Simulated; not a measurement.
**Bands by layer and vacuum level of the (100) face of hcp Mg (8-atom slab)**

Wanted: the bands by layer, the work function or ionisation potential, and valence spectra of the (100) face of hcp Mg (8-atom slab).

Main program and level: unnamed code; DFT, PBEsol, plane-wave PAW, default files, scalar-relativistic.

## Step 1: Starting point

The structure is hexagonal, space group P6_3/mmc (No. 194). The conventional cell has a = 3.209 Å, b = 3.209 Å, c = 5.210 Å, α = 90.00°, β = 90.00°, γ = 120.00°. Nearest to Mg lie 12 Mg at 3.20 to 3.21 Å.

## Step 2: The crystal that the slab is cut from

The crystal itself, as given and without relaxation, is the reference for what the surface changes.

Input file input.yaml:

```yaml
crystal:
  lattice:
    - [3.2093, 0.0, 0.0]
    - [-1.60465, 2.7793353284, 0.0]
    - [0.0, 0.0, 5.2103]
  atoms:
    - { symbol: Mg, position: [0.6666666667, 0.3333333333, 0.75] }
    - { symbol: Mg, position: [0.3333333333, 0.6666666667, 0.25] }
kpoints:
  mp_grid: { grid: [18, 18, 8] }
scf:
  occupations: { method: fermi_dirac, width: 0.05 }
  n_extra_bands: 12
hamiltonian:
  xc: pbesol
  pseudopotentials: { kind: paw }
output:
  forces: true
  stress: true
  efg: { contact_densities: true }
  dos:
    projected: true
    de: 0.05
    e_range: [-30, 12]
    nscf_kmesh: { grid: [18, 18, 12] }
```

Command:

```
$ dft run input.yaml --threads 4 --pin off --max-ram 8192MiB --backend cpu --events-out ev --progress --plain --runs-dir out
```

Numbers of over 12 decimals in the logs are rounded to 6 here.

Log:

```text
scf.n_extra_bands = 12 over 10 filled bands (N_el = 20.0): the run solves 22 bands
Engine: dft, x86_64-unknown-linux-gnu
Pseudopotentials: kind: paw
Pseudopotential: Mg, paw, valence charge 10, recommended cutoff 420 eV (normal), Mg.paw
Functional definition: PBEsol
  exchange = pbesol_x
  correlation = pbesol_c
Crystal: 2 atoms, lattice volume = 46.474 Å³
Basis set: ecut = 420 eV, 941 PW (Γ), exchange–correlation on 48×48×72 points (8 copies of the dense FFT grid, shifted against one another)
Bands: 22, of which v1, the nominal top of the filled ones, is band 10 counted from 1 (9 counted from 0)
Symmetry: 24 space group operations
Space group: P63/mmc (ITA 194), of the structure as read, at distance tolerance 3.6e-5 Å
k-points: 185 of 2592
Non-local potential: Mg, projectors of the file, l = 0: 3, l = 1: 2, l = 2: 1
PAW form: soft (Blöchl's): semilocal exchange-correlation on the pseudo side does not see the compensation charge
PAW frozen core: Mg, regenerated for the run's functional, and the local potential with it (the file was generated under x = pbe(κ = 0.804, μ = 0.219515), c = pbe(β = 0.066725))
PAW one-centre angular grid: Mg, 110 points (default); XC on 64 Gauss nodes
Initial density: superposition of atomic densities (neutral atoms: chi_scale 0, normalization atom), corrected by the library's trained network
Initial wavefunctions: pseudopotential atomic-orbital guess
Functional: x = pbesol(κ = 0.804, μ = 0.123457), c = pbesol(β = 0.046)
SCF iter   1: F=—  HF=-3824.101691 eV  |F-HF|=—  |Δ(HF+E_count)|=         —  Δρ=1.92e-3  dr2=8.47e-4  ethr=1.77e-3  ⟨swp⟩=5.4  Hψ=18590  notcnv=0  defer=587
preconditioner: auto → none  [metal: Δε(μ)=0.010 eV  Ē_g=12.557 eV  σ=0.050 eV  W_gap=0.05  n_scr=8 (ndim 8)  ℏωp=10.9 eV  f_vac=0.000  D(μ)=0.95/eV (n_scr^D=2)  sad-step TF]
SCF iter   2: F=—  HF=-3824.100830 eV  |F-HF|=—  |Δ(HF+E_count)|=   8.61e-4  Δρ=8.94e-4  dr2=2.54e-4  ethr=4.23e-6  ⟨swp⟩=2.8  Hψ=7540  notcnv=0  defer=672
SCF iter   3: F=—  HF=-3824.100737 eV  |F-HF|=—  |Δ(HF+E_count)|=   9.27e-5  Δρ=1.40e-4  dr2=7.92e-6  ethr=1.27e-6  ⟨swp⟩=2.1  Hψ=4895  notcnv=0  defer=672
SCF iter   4: F=—  HF=-3824.100742 eV  |F-HF|=—  |Δ(HF+E_count)|=   4.42e-6  Δρ=4.99e-5  dr2=5.25e-7  ethr=3.96e-8  ⟨swp⟩=2.0  Hψ=4944  notcnv=0  defer=672
iter 5 did not close the SCF: its close was put off for the readings that it lacked (scf_convergence_deferred on its scf_iter line)
SCF iter   5: F=-3824.100741 eV  HF=-3824.100741 eV  |F-HF|=3.80e-8  |Δ(HF+E_count)|=   5.68e-7  Δρ=1.05e-5  dr2=2.64e-8  ethr=2.62e-9  ⟨swp⟩=2.0  Hψ=5036  notcnv=0  defer=672
SCF iter   6: F=-3824.100741 eV  HF=-3824.100741 eV  |F-HF|=1.66e-10  |Δ(HF+E_count)|=   2.32e-8  Δρ=6.92e-7  dr2=1.14e-10  ethr=1.32e-10  ⟨swp⟩=6.3  Hψ=15814  notcnv=0
SCF 1 converged in 6 iterations: F = -3824.100741 eV  dr2 = 1.14e-10
  greatest PAW one-centre occupation: 1.000 electrons in one spin orbital (limit 2), on the Mg atom at site 1 (counted from 0), in its partial waves of l = 0
NSCF: frozen V_eff on 259 k-points
SCF converged after 6 iterations
Free energy (F): -3824.100741 eV
Harris-Foulkes:  -3824.100741 eV  (|F-HF|=1.66e-10)
Internal energy: -3824.093247 eV  (E = F + TS)
E sigma→0 (E₀):  -3824.096994 eV
Entropy (-TS):   -0.007494 eV (-3.747 meV/atom)
Fermi energy:    5.510912 eV
--- Per-component energies (eV) ---
  E_band       = -714.696853
  E_kinetic    = 149.523385
  E_local      = -3250.409120  (includes V_loc(G=0)·N_el)
  E_nonlocal   = 192.721900
  E_hartree    = 1160.117165
  E_xc         = -56.090955
  E_vxc        = -72.715055  (∫ρ·V_xc dr)
  E_paw        = -562.681519  (= ΣΔE_a)
  E_vpaw       = -54.052898  (= ΣTr[D̂ρ^β])
  E_aug_tail   = -0.000006  (compensation charges beyond the density's cutoff)
  E_ewald      = -1457.391822
  E_core_change = 0.117725  (= ΣΔE_core)
  E_smearing   = -0.007494  (= −TS)
  E_closure    = 0.000000  (closes the sum)
  Σ components = -3824.100741   (vs F -3824.100741, Δ=0.00e0)
--- Forces (eV/Å), atoms counted from 1 ---
  atom   1  Mg    -0.00000000    -0.00000000     0.00000000
  atom   2  Mg    -0.00000000     0.00000000     0.00000000
  max |Σ_I F_I| component: 9.25e-18 eV/Å
--- Stress (GPa, compression-positive) ---
       -0.958282      -0.000000       0.000000
       -0.000000      -0.958282       0.000000
        0.000000       0.000000      -1.448165
  P = ⅓ Tr σ = -1.1216 GPa (-11.216 kbar)
--- PAW observables at the nuclei: V_zz in 10²¹ V/m², potentials from the cell's mean, atoms counted from 1 ---
  atom   1  Mg V_zz =    +0.086347   η = 0.0000   by run symmetry: allowed
            electrostatic potential = -1098.205691 V   contact ρ = 7766.179172 e/Å³
  atom   2  Mg V_zz =    +0.086347   η = 0.0000   by run symmetry: allowed
            electrostatic potential = -1098.205691 V   contact ρ = 7766.179172 e/Å³
--- Band table (eV; the first three rows and the last of 185) ---
  k-point 0: bands = [... 6 lower, -37.0878, -37.0878, -1.3690, 3.8476, 4.2670, 16.3723, 16.3723, 16.4587, ... 8 higher]
  k-point 1: bands = [... 6 lower, -37.0880, -37.0880, -1.2819, 2.7948, 5.4703, 16.3488, 16.4418, 16.4418, ... 8 higher]
  k-point 2: bands = [... 6 lower, -37.0885, -37.0885, -1.0212, 1.7117, 7.0046, 14.4474, 16.6429, 16.6429, ... 8 higher]
  k-point 184: bands = [... 6 lower, -37.0950, -37.0950, 5.7151, 5.7151, 6.1828, 6.1828, 7.0224, 7.0224, ... 8 higher]
```

Wall time 3.4 s (4 threads of AMD EPYC 7B13 (Zen 3), shared host); peak memory 0.49 GiB; 12 s of CPU time.

The column dr2 measures how far the density is from self-consistency, as an energy; F and HF (Harris–Foulkes) agree once it is small.

This step gave:

```
free energy                                    : -3824.1007 eV
energy at zero smearing                        : -3824.0970 eV
smearing term TS                               : 0.007494 eV
Fermi energy                                   : 5.511 eV
symmetry operations                            : 24
pressure                                       : -1.122 GPa
zero of energy                                 : Fermi level
share of occupied states in no projected shell : 0.2748 of the occupied states in the window
DOS at the Fermi level                         : 0.7794 states/eV/cell
```

* holds the states left over by the projection beside any projected weight of its own. Table of DOS by E, zero at the Fermi level; read off at these points; values in states/eV/cell:

| E (eV) | total | Mg 3s | Mg 3p* |
| --- | --- | --- | --- |
| -7.00 | 0 | 0 | 0 |
| -6.50 | 0.182 | 0.181 | 1.6e-4 |
| -6.00 | 0.289 | 0.289 | 7.2e-4 |
| -5.50 | 0.369 | 0.367 | 0.00216 |
| -5.00 | 0.436 | 0.431 | 0.00530 |
| -4.50 | 0.496 | 0.485 | 0.0116 |
| -4.00 | 0.552 | 0.528 | 0.0233 |
| -3.50 | 0.602 | 0.558 | 0.0436 |
| -3.00 | 0.652 | 0.574 | 0.0776 |
| -2.50 | 0.719 | 0.583 | 0.136 |
| -2.42 | 0.738 | 0.589 | 0.149 |
| -2.00 | 0.751 | 0.533 | 0.218 |
| -1.50 | 0.836 | 0.476 | 0.360 |
| -1.12 | 0.964 | 0.419 | 0.545 |
| -1.00 | 0.930 | 0.376 | 0.554 |
| -0.50 | 0.777 | 0.263 | 0.514 |
| 0.00 | 0.783 | 0.281 | 0.503 |
| 0.50 | 0.867 | 0.328 | 0.539 |
| 0.68 | 1.08 | 0.354 | 0.727 |
| 1.00 | 1.06 | 0.260 | 0.796 |
| 1.50 | 0.916 | 0.155 | 0.761 |
| 2.00 | 1.02 | 0.200 | 0.824 |
| 2.50 | 1.07 | 0.169 | 0.898 |
| 2.78 | 1.14 | 0.153 | 0.986 |
| 3.00 | 1.05 | 0.141 | 0.912 |
| 3.50 | 1.20 | 0.142 | 1.06 |
| 4.00 | 1.07 | 0.0773 | 0.988 |
| 4.50 | 1.14 | 0.0643 | 1.07 |
| 5.00 | 1.08 | 0.0554 | 1.03 |
| 5.50 | 1.20 | 0.0804 | 1.12 |
| 6.00 | 1.21 | 0.0749 | 1.13 |
| 6.50 | 1.29 | 0.0648 | 1.23 |
| 7.00 | 1.36 | 0.0486 | 1.32 |
| 7.50 | 1.29 | 0.0340 | 1.26 |
| 8.00 | 1.34 | 0.0261 | 1.31 |
| 8.50 | 1.37 | 0.0259 | 1.34 |
| 9.00 | 1.42 | 0.0265 | 1.40 |
| 9.50 | 1.44 | 0.0228 | 1.41 |
| 10.00 | 1.48 | 0.0163 | 1.46 |
| 10.50 | 1.41 | 0.0112 | 1.40 |
| 10.88 | 1.57 | 0.0111 | 1.56 |
| 11.00 | 1.51 | 0.00963 | 1.50 |
| 11.50 | 1.25 | 0.00835 | 1.25 |

This run's widths, added to any smearing of the DOS itself: Gaussian 0.15 eV, Lorentzian 0.2 eV plus 0.08 an eV of depth. The intensity by binding energy, zero at the Fermi level; values in % of the maximum within 13 eV:

| binding energy (eV) | 21.2 eV | 150 eV | 1253.6 eV | 1486.7 eV | 9251.7 eV |
| --- | --- | --- | --- | --- | --- |
| -1.0 | 3.24 | 3.69 | 3.17 | 3.16 | 3.09 |
| -0.5 | 5.84 | 7.00 | 5.67 | 5.62 | 5.45 |
| 0.0 | 32.2 | 42.9 | 30.6 | 30.2 | 28.7 |
| 0.5 | 56.8 | 75.8 | 54.0 | 53.3 | 50.5 |
| 1.0 | 75.3 | 93.0 | 72.7 | 72.0 | 69.4 |
| 1.5 | 87.5 | 97.5 | 86.0 | 85.6 | 84.1 |
| 2.0 | 95.2 | 98.5 | 94.6 | 94.4 | 93.8 |
| 2.5 | 99.9 | 99.0 | 100.0 | 100.0 | 100.0 |
| 3.0 | 98.0 | 94.6 | 98.4 | 98.5 | 98.9 |
| 3.5 | 94.1 | 89.3 | 94.7 | 94.8 | 95.4 |
| 4.0 | 87.9 | 82.6 | 88.6 | 88.7 | 89.4 |
| 4.5 | 79.8 | 74.6 | 80.5 | 80.7 | 81.3 |
| 5.0 | 70.2 | 65.3 | 70.8 | 71.0 | 71.6 |
| 5.5 | 58.8 | 54.6 | 59.4 | 59.5 | 60.0 |
| 6.0 | 45.4 | 42.1 | 45.8 | 45.9 | 46.3 |
| 6.5 | 28.8 | 26.7 | 29.1 | 29.2 | 29.4 |
| 7.0 | 12.6 | 11.7 | 12.7 | 12.8 | 12.9 |
| 7.5 | 6.00 | 5.62 | 6.05 | 6.06 | 6.11 |
| 8.0 | 3.69 | 3.47 | 3.72 | 3.72 | 3.75 |

Maxima picked by a test of local sharpness, so broad peaks and shoulders can be missing; peaks within 0.45 eV of a curve's cut are left out. Valence peaks, by row:

| photon energy (eV) | binding energy (eV) | height (% of the maximum within 13 eV) | main shell | its share (%) |
| --- | --- | --- | --- | --- |
| 21.2 | 2.45 | 100 | Mg 3s | 97.62 |
| 150 | 2.3 | 100 | Mg 3s | 89.26 |
| 150 | 1.3 | 97.68 | Mg 3s | 73.3 |
| 1254 | 2.5 | 100 | Mg 3s | 98.68 |
| 1487 | 2.5 | 100 | Mg 3s | 98.92 |
| 9252 | 2.5 | 100 | Mg 3s | 99.87 |

The spectra weight each projected shell by its atomic cross section (Dirac–Hartree–Slater) and angular factor, for linear light with the analyser at 10° from the polarisation. Broadening, on top of any smearing of the DOS itself: a Gaussian of 0.15 eV and a Lorentzian of 0.2 eV plus 0.08 times the binding energy (full widths), Fermi edge at 300 K. Curves are cut 10 eV under the photon energy, above any shell that the free atom's threshold puts out of reach, or at the lower edge of the window: 8.3 eV at 21.2 eV, 8.3 eV at 150 eV, 8.3 eV at 1253.6 eV, 8.3 eV at 1486.7 eV and 8.3 eV at 9251.7 eV. Dipole terms alone, which is rough above 3 keV; no background, satellites or final-state effects.

How the area divides among the shells (%):

| shell | 21.2 eV | 150 eV | 1253.6 eV | 1486.7 eV | 9251.7 eV |
| --- | --- | --- | --- | --- | --- |
| Mg 3s | 96.6 | 87.0 | 98.0 | 98.4 | 99.8 |
| Mg 3p* | 3.4 | 13.0 | 2.0 | 1.6 | 0.2 |

At the Fermi level the DOS is 0.78 states/eV a cell.

## Step 3: Relaxing the atoms

System of this step: Mg. The cell holds 8 atoms: 8 Mg. Its edges and angles: a = 3.209 Å, b = 5.210 Å, c = 24.191 Å, α = 90.0°, β = 90.0°, γ = 90.0°. It derives from Mg. How the cell was made: stoichiometric; both faces alike. Regions: L1, 1 atom (1 Mg); L2, 1 atom (1 Mg); L3, 1 atom (1 Mg); mid, 2 atoms (2 Mg); rest, 3 atoms (3 Mg). Vacuum lies along c.

Levels and vacuum steps follow bond lengths, so the atoms are relaxed first. 2 atoms are held to stand for the bulk.

Input file input.yaml:

```yaml
crystal:
  lattice:
    - [3.2093, 0.0, 0.0]
    - [0.0, 5.2103, 0.0]
    - [0.0, 0.0, 24.1908962041]
  atoms:
    - { symbol: Mg, position: [0.75, 0.75, 0.710634945] }
    - { symbol: Mg, position: [0.75, 0.25, 0.63404042] }
    - { symbol: Mg, position: [0.25, 0.75, 0.595743157] }
    - { symbol: Mg, position: [0.25, 0.25, 0.519148631] }
    - { symbol: Mg, position: [0.75, 0.75, 0.480851369] }
    - { symbol: Mg, position: [0.75, 0.25, 0.404256843] }
    - { symbol: Mg, position: [0.25, 0.75, 0.36595958] }
    - { symbol: Mg, position: [0.25, 0.25, 0.289365055] }
kpoints:
  mp_grid: { grid: [10, 6, 1] }
scf:
  occupations: { method: fermi_dirac, width: 0.05 }
  n_extra_bands: 8
hamiltonian:
  xc: pbesol
  pseudopotentials: { kind: paw }
output:
  forces: true
  write_potential: true
  volumetric_format: []
relax:
  f_tol: 0.03
  max_steps: 45
  constraints: [{ sites: [3, 4] }]
```

Log:

```text
[...]
Crystal: 8 atoms, lattice volume = 404.506 Å³
Basis set: ecut = 420 eV, 7971 PW (Γ), exchange–correlation on 48×72×324 points (8 copies of the dense FFT grid, shifted against one another)
Bands: 48, of which v1, the nominal top of the filled ones, is band 40 counted from 1 (39 counted from 0)
Symmetry: 8 space group operations
[...]
k-points: 24 of 60
[...]
SCF iter   1: F=—  HF=-15294.416040 eV  |F-HF|=—  |Δ(HF+E_count)|=         —  Δρ=1.47e-3  dr2=1.54e-2  ethr=1.77e-3  ⟨swp⟩=14.0  Hψ=5831  notcnv=0  defer=2
[...]
SCF iter   6: F=-15294.410862 eV  HF=-15294.410862 eV  |F-HF|=1.06e-8  |Δ(HF+E_count)|=   2.89e-7  Δρ=3.90e-6  dr2=4.73e-8  ethr=1.46e-9  ⟨swp⟩=8.8  Hψ=7983  notcnv=0
SCF 1 converged in 6 iterations: F = -15294.410862 eV  dr2 = 4.73e-8
[...]
relax step   1: F+E_penalty+E_count = -15294.41086198 eV  Δ(F+E_penalty+E_count) = +0.000e0 eV  max|allowed force component| = 9.298e-2 eV/Å  Δτ_max = 0.0000 Å  (6 SCF iters, dr2 threshold 2.25e-5 eV, accepted)
[...]
iter 1 solved again at ethr=8.55e-7 eV; its pass at ethr=3.10e-3 eV (dr2=6.84e-4 eV) is discarded
[...]
SCF iter   5: F=-15294.415604 eV  HF=-15294.415604 eV  |F-HF|=4.43e-9  |Δ(HF+E_count)|=   3.57e-8  Δρ=1.97e-6  dr2=1.80e-8  ethr=1.25e-10  ⟨swp⟩=10.3  Hψ=8088  notcnv=0
SCF 2 converged in 5 iterations: F = -15294.415604 eV  dr2 = 1.80e-8
relax step   2: F+E_penalty+E_count = -15294.41560379 eV  Δ(F+E_penalty+E_count) = -4.742e-3 eV  max|allowed force component| = 5.239e-2 eV/Å  Δτ_max = 0.0287 Å  (5 SCF iters, accepted)
SCF iter   1: F=—  HF=-15294.417776 eV  |F-HF|=—  |Δ(HF+E_count)|=         —  Δρ=3.37e-4  dr2=1.52e-3  ethr=2.16e-5  ⟨swp⟩=4.8  Hψ=2618  notcnv=0  defer=26
[...]
SCF iter   5: F=-15294.417648 eV  HF=-15294.417648 eV  |F-HF|=8.31e-10  |Δ(HF+E_count)|=   1.33e-7  Δρ=2.02e-6  dr2=2.19e-8  ethr=1.25e-10  ⟨swp⟩=10.3  Hψ=7975  notcnv=0
SCF 3 converged in 5 iterations: F = -15294.417648 eV  dr2 = 2.19e-8
[...]
relax step   3: F+E_penalty+E_count = -15294.41764802 eV  Δ(F+E_penalty+E_count) = -2.044e-3 eV  max|allowed force component| = 4.135e-3 eV/Å  Δτ_max = 0.0445 Å  (5 SCF iters, accepted)
NSCF: frozen V_eff on 24 k-points
the band table was solved once a step of the walk had ended and its energy, with any forces and stress, was formed, with the checks that follow a solve (5617 applications of the Hamiltonian). They found nothing against the state; the energy, forces and stress were not computed again (output.eigenvalues in the input reference)
WARN: The output density's exchange-correlation potential varies sharply where the density is thin. Do not read a vacuum level from v_tot or v_xc, or from such a field of the output density. On a cell that repeats whose density bears no net charge and no dipole along the vacuum's axis use v_es (v_loc + v_h of the components); under efield.dipole_correction with no amplitude use v_es + v_field, which holds any externa [...]
SCF converged after 5 iterations
Free energy (F): -15294.417648 eV
[...]
Internal energy: -15294.384185 eV  (E = F + TS)
E sigma→0 (E₀):  -15294.400916 eV
Entropy (-TS):   -0.033463 eV (-4.183 meV/atom)
Fermi energy:    0.626119 eV
[...]
--- Forces (eV/Å), atoms counted from 1 ---
  atom   1  Mg     0.00000000     0.00000000     0.00413493
  atom   2  Mg     0.00000000     0.00000000     0.00365817
  atom   3  Mg     0.00000000     0.00000000     0.00260320
  atom   4  Mg     0.00000000     0.00000000    -0.00933320
  atom   5  Mg     0.00000000     0.00000000     0.00933320
  atom   6  Mg     0.00000000     0.00000000    -0.00260320
  atom   7  Mg     0.00000000     0.00000000    -0.00365817
  atom   8  Mg     0.00000000     0.00000000    -0.00413493
  max |Σ_I F_I| component: 1.73e-18 eV/Å
--- Band table (eV; the first three rows and the last of 24) ---
  k-point 0: bands = [... 36 lower, -1.0942, -0.8318, -0.3685, -0.1148, 0.3964, 0.5162, 1.0441, 1.8110, ... 4 higher]
  k-point 1: bands = [... 36 lower, -2.1741, -1.5358, -0.8296, -0.1805, 0.4815, 1.2131, 1.3045, 2.0274, ... 4 higher]
  k-point 2: bands = [... 36 lower, -2.7415, -2.1897, -1.2718, -0.6133, 0.1458, 0.6021, 2.0770, 2.4528, ... 4 higher]
  k-point 23: bands = [... 36 lower, -0.5860, -0.5860, -0.1863, -0.1863, 0.7058, 0.7058, 0.9648, 0.9648, ... 4 higher]
--- Relaxed structure (3 steps of the walk, 3 accepted, 0 SCFs on fresh bases) ---
  F+E_penalty+E_count = -15294.41764802 eV   max|allowed force component| = 4.135e-3 eV/Å
  atoms:
    - { symbol: Mg, position: [0.750000, 0.75, 0.707611] }
    - { symbol: Mg, position: [0.750000, 0.25, 0.634486] }
    - { symbol: Mg, position: [0.25, 0.75, 0.595414] }
    - { symbol: Mg, position: [0.25, 0.25, 0.519148631] }
    - { symbol: Mg, position: [0.750000, 0.75, 0.480851] }
    - { symbol: Mg, position: [0.750000, 0.25, 0.404586] }
    - { symbol: Mg, position: [0.25, 0.75, 0.365514] }
    - { symbol: Mg, position: [0.25, 0.25, 0.292389] }
```

The job ended after 12 s (4 threads; peak memory 0.94 GiB).

Relaxation path:

| step | energy less that of the first step (eV) | largest force component (eV/Å) |
| --- | --- | --- |
| 1 | 0.0000 | 0.0930 |
| 2 | -0.0047 | 0.0524 |
| 3 | -0.0068 | 0.0041 |

The run keeps the 8 symmetry operations that it works with, so distortions that break them were not tested.

The atoms that moved most (Å):

| atom | dx | dy | dz | length |
| --- | --- | --- | --- | --- |
| Mg1 | 0.000 | 0.000 | -0.073 | 0.073 |
| Mg8 | 0.000 | 0.000 | 0.073 | 0.073 |
| Mg7 | 0.000 | 0.000 | -0.011 | 0.011 |
| Mg2 | 0.000 | 0.000 | 0.011 | 0.011 |
| Mg3 | 0.000 | 0.000 | -0.008 | 0.008 |
| Mg6 | 0.000 | 0.000 | 0.008 | 0.008 |

This step gave:

```
free energy               : -15294.4176 eV
energy at zero smearing   : -15294.4009 eV
smearing term TS          : 0.03346 eV
Fermi energy              : 0.6261 eV
symmetry operations       : 8
work function, upper face : 3.703 eV
work function, lower face : 3.703 eV
```

The relaxation ends 0.8 meV an atom lower, with a largest force component of 0.0041 eV/Å on the free atoms.

(Continued in part 2 of 3.)

[Logs are printed without paths, hosts, clocks, repeated set-up lines and the standing remarks that a program may print on its own settings, such as how far it seeks lower states.]

[Hosts, paths, dates, database ids (printed as entryN), source tags and the programs' standing remarks are cut or masked in the printed files.]

[Maps of the electrostatic potential energy from the program leave out the sawtooth potential of an applied field or a dipole correction, so their vacuum need not be flat; work functions include it.]
